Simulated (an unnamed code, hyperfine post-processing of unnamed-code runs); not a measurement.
## 13C NMR of paramagnetic MnCO3 (Rhodochrosite)

How far does Mn shift the 13C and 17O resonances of MnCO3 (Rhodochrosite) at 320 K?

Main program and level: unnamed code; DFT, PBEsol+U, plane-wave PAW, default files (PAW set soft_2), collinear spin, scalar-relativistic.

## (1) Set-up

Symmetry: R-3c, No. 167, trigonal system. The conventional cell has a = 4.773 Å, b = 4.773 Å, c = 15.642 Å, α = 90.00°, β = 90.00°, γ = 120.00°. Nearest to Mn lie 6 O at 2.19 Å. Nearest to O lie 1 C at 1.29 Å and 2 Mn at 2.19 Å. Nearest to C lie 3 O at 1.29 Å. Farther neighbours and most contacts between anions are not listed.

The cell is an entry of the Crystallography Open Database; it need not be the form that is stable at ambient conditions. The atoms were relaxed beforehand at this level of theory at fixed cell, with all moments parallel.

## (2) Saturated spin state

With all Mn moments parallel, the spin density at each nucleus is that of the fully magnetised paramagnet. A Hubbard U holds the open shell closer to the ion than the plain functional does, which changes how much spin reaches the ligands.

input.yaml reads:

```yaml
crystal:
  lattice:
    - [2.3865, 1.3778464174, 5.214]
    - [-2.3865, 1.3778464174, 5.214]
    - [0.0, -2.7556928348, 5.214]
  atoms:
    - { symbol: Mn, position: [0.5, 0.5, 0.5], spin: 5.0 }
    - { symbol: Mn, position: [0.0, 0.0, 0.0], spin: 5.0 }
    - { symbol: O, position: [0.0200694802, 0.75, 0.4799305198] }
    - { symbol: O, position: [0.75, 0.4799305198, 0.0200694802] }
    - { symbol: O, position: [0.4799305198, 0.0200694802, 0.75] }
    - { symbol: O, position: [0.9799305198, 0.25, 0.5200694802] }
    - { symbol: O, position: [0.25, 0.5200694802, 0.9799305198] }
    - { symbol: O, position: [0.5200694802, 0.9799305198, 0.25] }
    - { symbol: C, position: [0.75, 0.75, 0.75] }
    - { symbol: C, position: [0.25, 0.25, 0.25] }
magnetization:
  spin_polarized: true
kpoints:
  mp_grid: { grid: [6, 6, 6] }
scf:
  lower_state_search: "off"
  occupations: { method: fermi_dirac, width: 0.02 }
hamiltonian:
  xc: pbesol
  hubbard: [{ species: Mn, l: d, u_eff: 3.9 }]
output:
  efg:
    contact_densities: true
    quadrupole_moments_barn: { Mn: 0.33, O: -0.02558 }
  forces: false
  write_density: true
  write_potential: true
  elf: true
  volumetric_format: npy
```

Launch:

```
$ dft run input.yaml --threads 4 --pin off --max-ram 8192MiB --backend cpu --events-out ev --progress --plain --runs-dir out
```

Numbers of over 12 decimals in the logs are rounded to 6 here.

The log of the run:

```text
[a pick of lines, long numbers rounded; other set-up, energy and force rows are left out]
Functional definition: PBEsol
Crystal: 10 atoms, lattice volume = 102.869 Å³
Basis set: ecut = 420 eV, 1979 PW (Γ)
Symmetry: 12 space group operations
Magnetic group: BNS 167.103 (UNI 1333), of the structure as read, at distance tolerance 4.7e-5 Å
k-points: 32 of 216
Functional: x = pbesol(κ = 0.804, μ = 0.123457), c = pbesol(β = 0.046)
SCF iter   1: F=—  HF=-11606.743901 eV  |F-HF|=—  |Δ(HF+E_count)|=         —  Δρ=2.28e-1 (↑1.04e-1 ↓2.28e-1)  dr2=1.25e2  dr2_m=4.28e0  M=7.343 μB ∫|m|=7.356 μB  β_m=0.30  ethr=3.10e-3  ⟨swp⟩=6.3  Hψ=12619  notcnv=0  defer=4
preconditioner: auto → Kerker (q_TF=auto, 2.583 Å⁻¹)  [metal: Δε(μ)=0.004 eV  Ē_g=14.233 eV  σ=0.020 eV  W_gap=0.05  n_scr=28 (ndim 8)  ℏωp=27.9 eV  f_vac=0.000  D(μ)=13.12/eV (n_scr^D=198)]
SCF iter   2: F=—  HF=-11596.049307 eV  |F-HF|=—  |Δ(HF+E_count)|=    1.07e1  Δρ=4.92e-2 (↑4.92e-2 ↓4.32e-2)  dr2=7.99e0  dr2_m=1.14e-1  M=10.000 μB ∫|m|=10.000 μB  β_m=0.30  ethr=3.10e-3  ⟨swp⟩=3.7  Hψ=8114  notcnv=0  defer=401
preconditioner: auto → Resta (q_TF=auto, 2.583 Å⁻¹)  ε∞=4.4  [insulator: Δε(μ)=3.064 eV  Ē_g=15.145 eV  σ=0.020 eV  W_gap=1.00  n_scr=28 (ndim 8)  ℏωp=27.9 eV  f_vac=0.000  D(μ)=0.00/eV (n_scr^D=0)  ε∞_Penn≈4.4]
SCF iter   3: F=—  HF=-11594.485653 eV  |F-HF|=—  |Δ(HF+E_count)|=    1.56e0  Δρ=2.97e-2 (↑2.97e-2 ↓2.44e-2)  dr2=2.86e0  dr2_m=6.16e-2  M=10.000 μB ∫|m|=10.000 μB  β_m=0.30  ethr=3.10e-3  ⟨swp⟩=2.2  Hψ=5959  notcnv=0  defer=381
SCF iter   4: F=—  HF=-11594.092163 eV  |F-HF|=—  |Δ(HF+E_count)|=   3.93e-1  Δρ=2.08e-2 (↑2.08e-2 ↓1.77e-2)  dr2=1.35e0  dr2_m=2.71e-2  M=10.000 μB ∫|m|=10.000 μB  β_m=0.61  ethr=3.10e-3  ⟨swp⟩=2.1  Hψ=4390  notcnv=0  defer=363
SCF iter   5: F=—  HF=-11593.897830 eV  |F-HF|=—  |Δ(HF+E_count)|=   1.94e-1  Δρ=5.49e-3 (↑5.42e-3 ↓5.49e-3)  dr2=1.15e-1  dr2_m=1.14e-3  M=10.000 μB ∫|m|=10.001 μB  β_m=0.64  ethr=1.82e-3  ⟨swp⟩=3.0  Hψ=5202  notcnv=0  defer=363
SCF iter   6: F=—  HF=-11593.905002 eV  |F-HF|=—  |Δ(HF+E_count)|=   7.17e-3  Δρ=2.46e-3 (↑2.46e-3 ↓1.63e-3)  dr2=9.90e-3  dr2_m=5.01e-4  M=10.000 μB ∫|m|=10.002 μB  β_m=0.82  ethr=1.56e-4  ⟨swp⟩=2.2  Hψ=5969  notcnv=0  defer=362
SCF iter   7: F=—  HF=-11593.909277 eV  |F-HF|=—  |Δ(HF+E_count)|=   4.28e-3  Δρ=5.99e-4 (↑5.91e-4 ↓5.99e-4)  dr2=1.24e-3  dr2_m=2.41e-5  M=10.000 μB ∫|m|=10.002 μB  β_m=0.77  ethr=1.34e-5  ⟨swp⟩=2.3  Hψ=5212  notcnv=0  defer=362
SCF iter   8: F=—  HF=-11593.909486 eV  |F-HF|=—  |Δ(HF+E_count)|=   2.09e-4  Δρ=4.05e-4 (↑4.05e-4 ↓1.91e-4)  dr2=2.20e-4  dr2_m=2.70e-5  M=10.000 μB ∫|m|=10.002 μB  β_m=0.89  ethr=1.67e-6  ⟨swp⟩=2.0  Hψ=5849  notcnv=0  defer=362
SCF iter   9: F=—  HF=-11593.909628 eV  |F-HF|=—  |Δ(HF+E_count)|=   1.42e-4  Δρ=1.68e-4 (↑1.68e-4 ↓8.43e-5)  dr2=2.96e-5  dr2_m=4.99e-6  M=10.000 μB ∫|m|=10.002 μB  β_m=0.78  ethr=2.98e-7  ⟨swp⟩=2.0  Hψ=5615  notcnv=0  defer=362
SCF iter  10: F=—  HF=-11593.909632 eV  |F-HF|=—  |Δ(HF+E_count)|=   4.57e-6  Δρ=5.89e-5 (↑5.89e-5 ↓3.78e-5)  dr2=2.82e-6  dr2_m=9.91e-7  M=10.000 μB ∫|m|=10.002 μB  β_m=0.89  ethr=4.00e-8  ⟨swp⟩=2.0  Hψ=5274  notcnv=0  defer=362
SCF iter  11: F=—  HF=-11593.909633 eV  |F-HF|=—  |Δ(HF+E_count)|=   9.29e-7  Δρ=8.00e-6 (↑8.00e-6 ↓4.61e-6)  dr2=1.02e-7  dr2_m=6.43e-9  M=10.000 μB ∫|m|=10.002 μB  β_m=0.95  ethr=3.81e-9  ⟨swp⟩=2.0  Hψ=4677  notcnv=0  defer=362
SCF iter  12: F=-11593.909633 eV  HF=-11593.909633 eV  |F-HF|=4.40e-9  |Δ(HF+E_count)|=   7.68e-8  Δρ=1.51e-6 (↑1.51e-6 ↓1.16e-6)  dr2=5.07e-9  dr2_m=1.46e-10  M=10.000 μB ∫|m|=10.002 μB  ethr=1.35e-10  ⟨swp⟩=12.8  Hψ=14263  notcnv=0
SCF 1 converged in 12 iterations: F = -11593.909633 eV  dr2 = 5.07e-9
SCF converged after 12 iterations
Magnetization: 10.0000 μB (42.0000 up, 32.0000 down)
Absolute magnetization: 10.0023 μB (∫|ρ↑−ρ↓|, with the PAW one-centre terms)
Per-site moments (μB) at R_I (Å): [(4.271171, 0.903929), (4.271171, 0.903929), (0.026921, 0.531730), (0.026921, 0.531730), (0.026921, 0.531730), (0.026921, 0.531730), (0.026921, 0.531730), (0.026921, 0.531730), (0.015184, 0.531730), (0.015184, 0.531730)]
Free energy (F): -11593.909633 eV
Fermi energy:    9.203612 eV
--- PAW observables at the nuclei: V_zz in 10²¹ V/m², potentials from the cell's mean, atoms counted from 1 ---
  atom   1  Mn V_zz =    -1.326933   η = 0.0000   by run symmetry: allowed   C_q = -10.5881 MHz
            electrostatic potential = -3027.110587 V   contact ρ = 87572.283410 e/Å³   contact ρ_s (e/Å³): all electrons -4.634400, valence +5.377400
  atom   2  Mn V_zz =    -1.326933   η = 0.0000   by run symmetry: allowed   C_q = -10.5881 MHz
            electrostatic potential = -3027.110587 V   contact ρ = 87572.283410 e/Å³   contact ρ_s (e/Å³): all electrons -4.634400, valence +5.377400
  atom   3  O  V_zz =   +11.454075   η = 0.9783   by run symmetry: allowed   C_q = -7.0846 MHz
            electrostatic potential = -621.172607 V   contact ρ = 2142.474302 e/Å³   contact ρ_s (e/Å³): all electrons +0.739425, valence +0.784905
  atom   4  O  V_zz =   +11.454075   η = 0.9783   by run symmetry: allowed   C_q = -7.0846 MHz
            electrostatic potential = -621.172607 V   contact ρ = 2142.474302 e/Å³   contact ρ_s (e/Å³): all electrons +0.739425, valence +0.784905
  atom   5  O  V_zz =   +11.454075   η = 0.9783   by run symmetry: allowed   C_q = -7.0846 MHz
            electrostatic potential = -621.172607 V   contact ρ = 2142.474302 e/Å³   contact ρ_s (e/Å³): all electrons +0.739425, valence +0.784905
  atom   6  O  V_zz =   +11.454075   η = 0.9783   by run symmetry: allowed   C_q = -7.0846 MHz
            electrostatic potential = -621.172607 V   contact ρ = 2142.474302 e/Å³   contact ρ_s (e/Å³): all electrons +0.739425, valence +0.784905
  atom   7  O  V_zz =   +11.454075   η = 0.9783   by run symmetry: allowed   C_q = -7.0846 MHz
            electrostatic potential = -621.172607 V   contact ρ = 2142.474302 e/Å³   contact ρ_s (e/Å³): all electrons +0.739425, valence +0.784905
  atom   8  O  V_zz =   +11.454075   η = 0.9783   by run symmetry: allowed   C_q = -7.0846 MHz
            electrostatic potential = -621.172607 V   contact ρ = 2142.474302 e/Å³   contact ρ_s (e/Å³): all electrons +0.739425, valence +0.784905
  atom   9  C  V_zz =    +2.386924   η = 0.0000   by run symmetry: allowed
            electrostatic potential = -410.333354 V   contact ρ = 859.995770 e/Å³   contact ρ_s (e/Å³): all electrons +0.144672, valence +0.176492
  atom  10  C  V_zz =    +2.386924   η = 0.0000   by run symmetry: allowed
            electrostatic potential = -410.333354 V   contact ρ = 859.995770 e/Å³   contact ρ_s (e/Å³): all electrons +0.144672, valence +0.176492
--- Band table (eV; the first three rows and the last of 64) ---
  k-point 0 ↑: bands = ["-72.7913", "-72.7910", "-41.6935", "-41.6935", "-41.6912", "-41.6912", "-41.6435", "-41.6386", "-15.7194", "-15.3062", "-12.3925", "-12.3925", "-12.1759", "-12.1759", "-2.3022", "-1.9924", "-0.9183", "-0.6406", "-0.6406", "-0.2387", "-0.2387", "1.4333", "1.9744", "1.9744", "3.1896", "3.1896", "3.4474", "4.0430", "4.0430", "4.0584", "4.1477", "4.1477", "5.0042", "5.0042", "5.2579", "5.3241", "5.4862", "5.4862", "5.7797", "5.7797", "7.2369", "7.2369", "11.0394", "11.5342", "11.7150", "15.5781", "17.1734", "17.4972", "17.4972", "18.0352", "18.0352", "18.4197"]
  k-point 1 ↑: bands = ["-72.7913", "-72.7910", "-41.6934", "-41.6934", "-41.6914", "-41.6913", "-41.6431", "-41.6389", "-15.6697", "-15.3223", "-12.3966", "-12.3863", "-12.2412", "-12.2055", "-2.1559", "-1.9897", "-0.7795", "-0.5753", "-0.4947", "-0.3050", "-0.1760", "1.0305", "2.0951", "2.2986", "3.0979", "3.3447", "3.5569", "3.7407", "3.8690", "3.9726", "4.0600", "4.1064", "4.7197", "4.8730", "5.1464", "5.3262", "5.3692", "5.4900", "5.8852", "6.0755", "7.1008", "7.2126", "11.4391", "11.7237", "11.8127", "15.9310", "16.4840", "16.8178", "17.5028", "17.7797", "17.9056", "18.5039"]
  k-point 2 ↑: bands = ["-72.7913", "-72.7911", "-41.6930", "-41.6930", "-41.6919", "-41.6918", "-41.6422", "-41.6398", "-15.5536", "-15.3657", "-12.4160", "-12.3762", "-12.3558", "-12.2722", "-1.8980", "-1.8952", "-0.6832", "-0.4015", "-0.1859", "-0.1550", "-0.1152", "0.6725", "2.3415", "2.3943", "2.9651", "3.0779", "3.4501", "3.5720", "3.6623", "3.7184", "4.0346", "4.0932", "4.4444", "4.7779", "4.8721", "4.8955", "5.2072", "5.6653", "6.3108", "6.4579", "6.9052", "7.1622", "11.8127", "11.9257", "12.6904", "15.1918", "16.1546", "16.6152", "16.7671", "17.4556", "17.9016", "18.1714"]
  k-point 31 ↓: bands = ["-67.7621", "-67.7621", "-36.7534", "-36.7534", "-36.7534", "-36.7534", "-36.6933", "-36.6933", "-15.4405", "-15.4405", "-12.1772", "-12.1772", "-12.1772", "-12.1772", "-2.0953", "-2.0953", "0.0023", "0.0023", "0.0023", "0.0023", "0.6106", "0.6106", "4.0480", "4.0480", "4.0480", "4.0480", "5.0743", "5.0743", "5.0811", "5.0811", "5.0811", "5.0811", "11.0642", "11.0642", "12.2814", "12.2814", "12.2814", "12.2814", "12.8066", "12.8066", "13.0997", "13.0997", "13.0997", "13.0997", "14.1340", "14.1340", "18.4664", "18.4664", "18.7549", "18.7549", "18.7549", "18.7549"]
Occupation matrices written to <dir>
```

It took 20 s on 4 threads of Arm Neoverse N1, shared host; peak memory 0.69 GiB.

The cell holds 10.00 μB on 2 Mn, so S = 2.50. The contact field is B = (2μ₀/3) μB ρ_s, 7.769 T for 1 e/Å³, and A_iso = γB/(2πS) sums over all ions. The valence part leaves out the polarisation of the shells that the files keep in the core (H has none; for Li and Na most or all inner electrons count as valence):

```tsv
site	atom	atoms in cell	links to Mn	field (T)	valence part (T)	A_iso (MHz)
C	9	2	6 Mn through links of 120° (6)	1.12	1.37	4.81
O	3	6	bonded to 2 Mn at 2.19 Å	5.74	6.10	-13.3
```

Spin density in the ac plane of the conventional cell at fractional y = 0.000, with atoms of Mn and O and C within 0.2 Å of it.

Ten even steps from '0' (0.0 e/Å³) to '9' (5.7 e/Å³), each cell a mean:
```
62000000000014
00000000000000
00000000000000
00000000000000
00000000000000
00000000000000
00000000000000
00000000000000
00000000000000
00000000000000
00000000000000
94000000000017
62000000000014
00000000000000
00000000000000
00000000000000
00000000000000
00000000000000
00000000000000
00000000000000
00000000000000
00000000000000
00000000000000
94000000000017
```
Columns run along a (4.8 Å), rows up along c (15.6 Å), edges of the conventional cell, whose origin can differ from the input's. Atoms in or near the plane, at fractional coordinates: Mn at (0.00, 0.50), Mn at (0.00, 0.00), O at (0.73, 0.75), O at (0.27, 0.25), C at (0.00, 0.75), C at (0.00, 0.25).

## (3) Reversing single moments

Above the ordering point the moments are not free: their couplings set the Weiss constant, which scales every shift. Reversing one ion measures these couplings, and shows at once how much of each shift that ion sends.

input.yaml, as its differences from that of step 2:

```diff
@@ -6,4 +6,4 @@
   atoms:
-    - { symbol: Mn, position: [0.5, 0.5, 0.5], spin: 5.0 }
-    - { symbol: Mn, position: [0.0, 0.0, 0.0], spin: 5.0 }
+    - { symbol: Mn, position: [0.5, 0.5, 0.5], spin: -4.3 }
+    - { symbol: Mn, position: [0.0, 0.0, 0.0], spin: 4.3 }
     - { symbol: O, position: [0.0200694802, 0.75, 0.4799305198] }
@@ -31,5 +31 @@
   forces: false
-  write_density: true
-  write_potential: true
-  elf: true
-  volumetric_format: npy
```

The log of the run:

```text
[a pick of lines, long numbers rounded; other set-up, energy and force rows are left out]
[...]
atom   1  Mn V_zz =    -1.336287   η = 0.0000   by run symmetry: allowed   C_q = -10.6627 MHz
[...]
atom   2  Mn V_zz =    -1.336244   η = 0.0000   by run symmetry: allowed   C_q = -10.6624 MHz
[...]
atom   3  O  V_zz =   +11.446244   η = 0.9811   by run symmetry: allowed   C_q = -7.0797 MHz
[...]
atom   4  O  V_zz =   +11.446244   η = 0.9811   by run symmetry: allowed   C_q = -7.0797 MHz
[...]
atom   5  O  V_zz =   +11.446244   η = 0.9811   by run symmetry: allowed   C_q = -7.0797 MHz
[...]
atom   6  O  V_zz =   +11.446244   η = 0.9811   by run symmetry: allowed   C_q = -7.0797 MHz
[...]
atom   7  O  V_zz =   +11.446244   η = 0.9811   by run symmetry: allowed   C_q = -7.0797 MHz
[...]
atom   8  O  V_zz =   +11.446244   η = 0.9811   by run symmetry: allowed   C_q = -7.0797 MHz
[...]
atom   9  C  V_zz =    +2.389169   η = 0.0000   by run symmetry: allowed
[...]
atom  10  C  V_zz =    +2.389169   η = 0.0000   by run symmetry: allowed
[...]
Occupation matrices written to <dir>
```

Run time: 22 s. Hardware: 4 threads; peak memory 0.74 GiB.

The parallel state has -11593.9096 eV at zero smearing. Each flip reverses one ion with all its periodic images. It gives an energy and, by half the change of the contact field, the share of that set of ions in each shift at 320 K (ppm; atoms of one site can get unlike shares):

```tsv
atom reversed	energy (eV)	change (meV)	C	O
Mn1	-11593.9352	-25.6	2750	14100
```

In mean-field theory Θ = ΔE (S + 1) / (6 S k_B): Θ = -69 K. Couplings between an ion and its own images are missing, but in this cell they lie beyond the nearest magnetic neighbours. Θ = 0 is used for the shifts.

## (4) Other levels of theory

Spin transfer to the ligands hangs on how far the functional delocalises the open shell, so other levels show how much the fields depend on it.

Contact fields (T) with all moments parallel; times on 4 threads of Arm Neoverse N1, shared host. B3LYP ran on a 4×4×4 mesh, against 6×6×6 for the first row. Each level takes the cutoff that its files ask for.

```tsv
level	moment (μB)	time	C	O
PBEsol +U Mn 3.9 eV	10.00	20 s	1.12	5.74
PBEsol	10.00	23 s	1.35	7.26
r2SCAN +U Mn 1 eV	10.00	37 s	1.50	7.56
B3LYP	10.00	91 s	1.20	7.59
```

## (5) Shifts at temperature

The shift is δ = B · g μB (S + 1) / (3 k_B (T − Θ)) with g = 2; at 320 K and Θ = 0 K one tesla gives 4898 ppm. The anisotropy is a sum over point dipoles on the Mn ions, scaled alike; on atoms bound to Mn, spin in their own p shell adds an anisotropy that this leaves out.

```tsv
site	nucleus	δ_iso (ppm)	with the calculated Θ	reduced anisotropy (ppm)	asymmetry
C	13C	5510	4530	-950	0.00
O	17O	28100	23100	4380	0.44
```

The reduced anisotropy is δ_zz − δ_iso, with zz the principal value farthest from δ_iso. The Weiss constant adds its own doubt: exchange couplings from semilocal functionals with a U can miss even their sign, and a Θ lower by 100 K would lower every shift by 24 %.

13C MAS at 4.7 T (50.3 MHz), 30 kHz, 320 K; contact and dipolar shift alone, no orbital or quadrupolar part; lines under 1.5 % of the strongest are left out. NMR lines, with heights relative to the strongest:

```tsv
position (ppm)	label	intensity
4313.2	C -2	5.6
4909.2	C -1	15
5505.3	C centre	100
6101.4	C +1	24
6697.5	C +2	1.6
```

## (6) Results

```yaml
spin_of_mn: 2.50
weiss_constant_mean_field_rough_not_used: -69 K
13c_contact_shift_at_320_k_theta_0_k: 5510 ppm
17o_contact_shift_at_320_k_theta_0_k: 28100 ppm
```

At 320 K the Mn moments shift 13C on C by 5510 ppm and 17O on O by 28100 ppm, scaled with a pure Curie law. No measured Weiss constant is at hand, and the one from single flips is too rough to scale with, so the shifts are given for a pure Curie law; each 30 K of Θ would move them by about 9 %. The calculated Θ of -69 K would multiply them by 0.82. Over the levels shown that keep the moment, the field at C runs from 1.12 T (PBEsol +U Mn 3.9 eV) to 1.50 T (r2SCAN +U Mn 1 eV). 2 further runs of this session (trial settings, or flips that did not finish) are not shown. All this holds only well above the ordering temperature and the strongest exchange, neither of which is computed. The orbital (chemical) shift and the pseudocontact shift from g anisotropy are not included. For anions bound to the magnetic ion the point-dipole anisotropy lacks the spin in their own p orbitals, and their lines are broad and relax fast. The dipole sum is for a spherical crystallite; bulk susceptibility, which broadens real lines, and quadrupolar couplings are left out.

[Logs are printed without paths, hosts, clocks, repeated set-up lines and the standing remarks that a program may print on its own settings, such as how far it seeks lower states.]

[Hosts, paths, dates, database ids (printed as entryN), source tags and the programs' standing remarks are cut or masked in the printed files.]
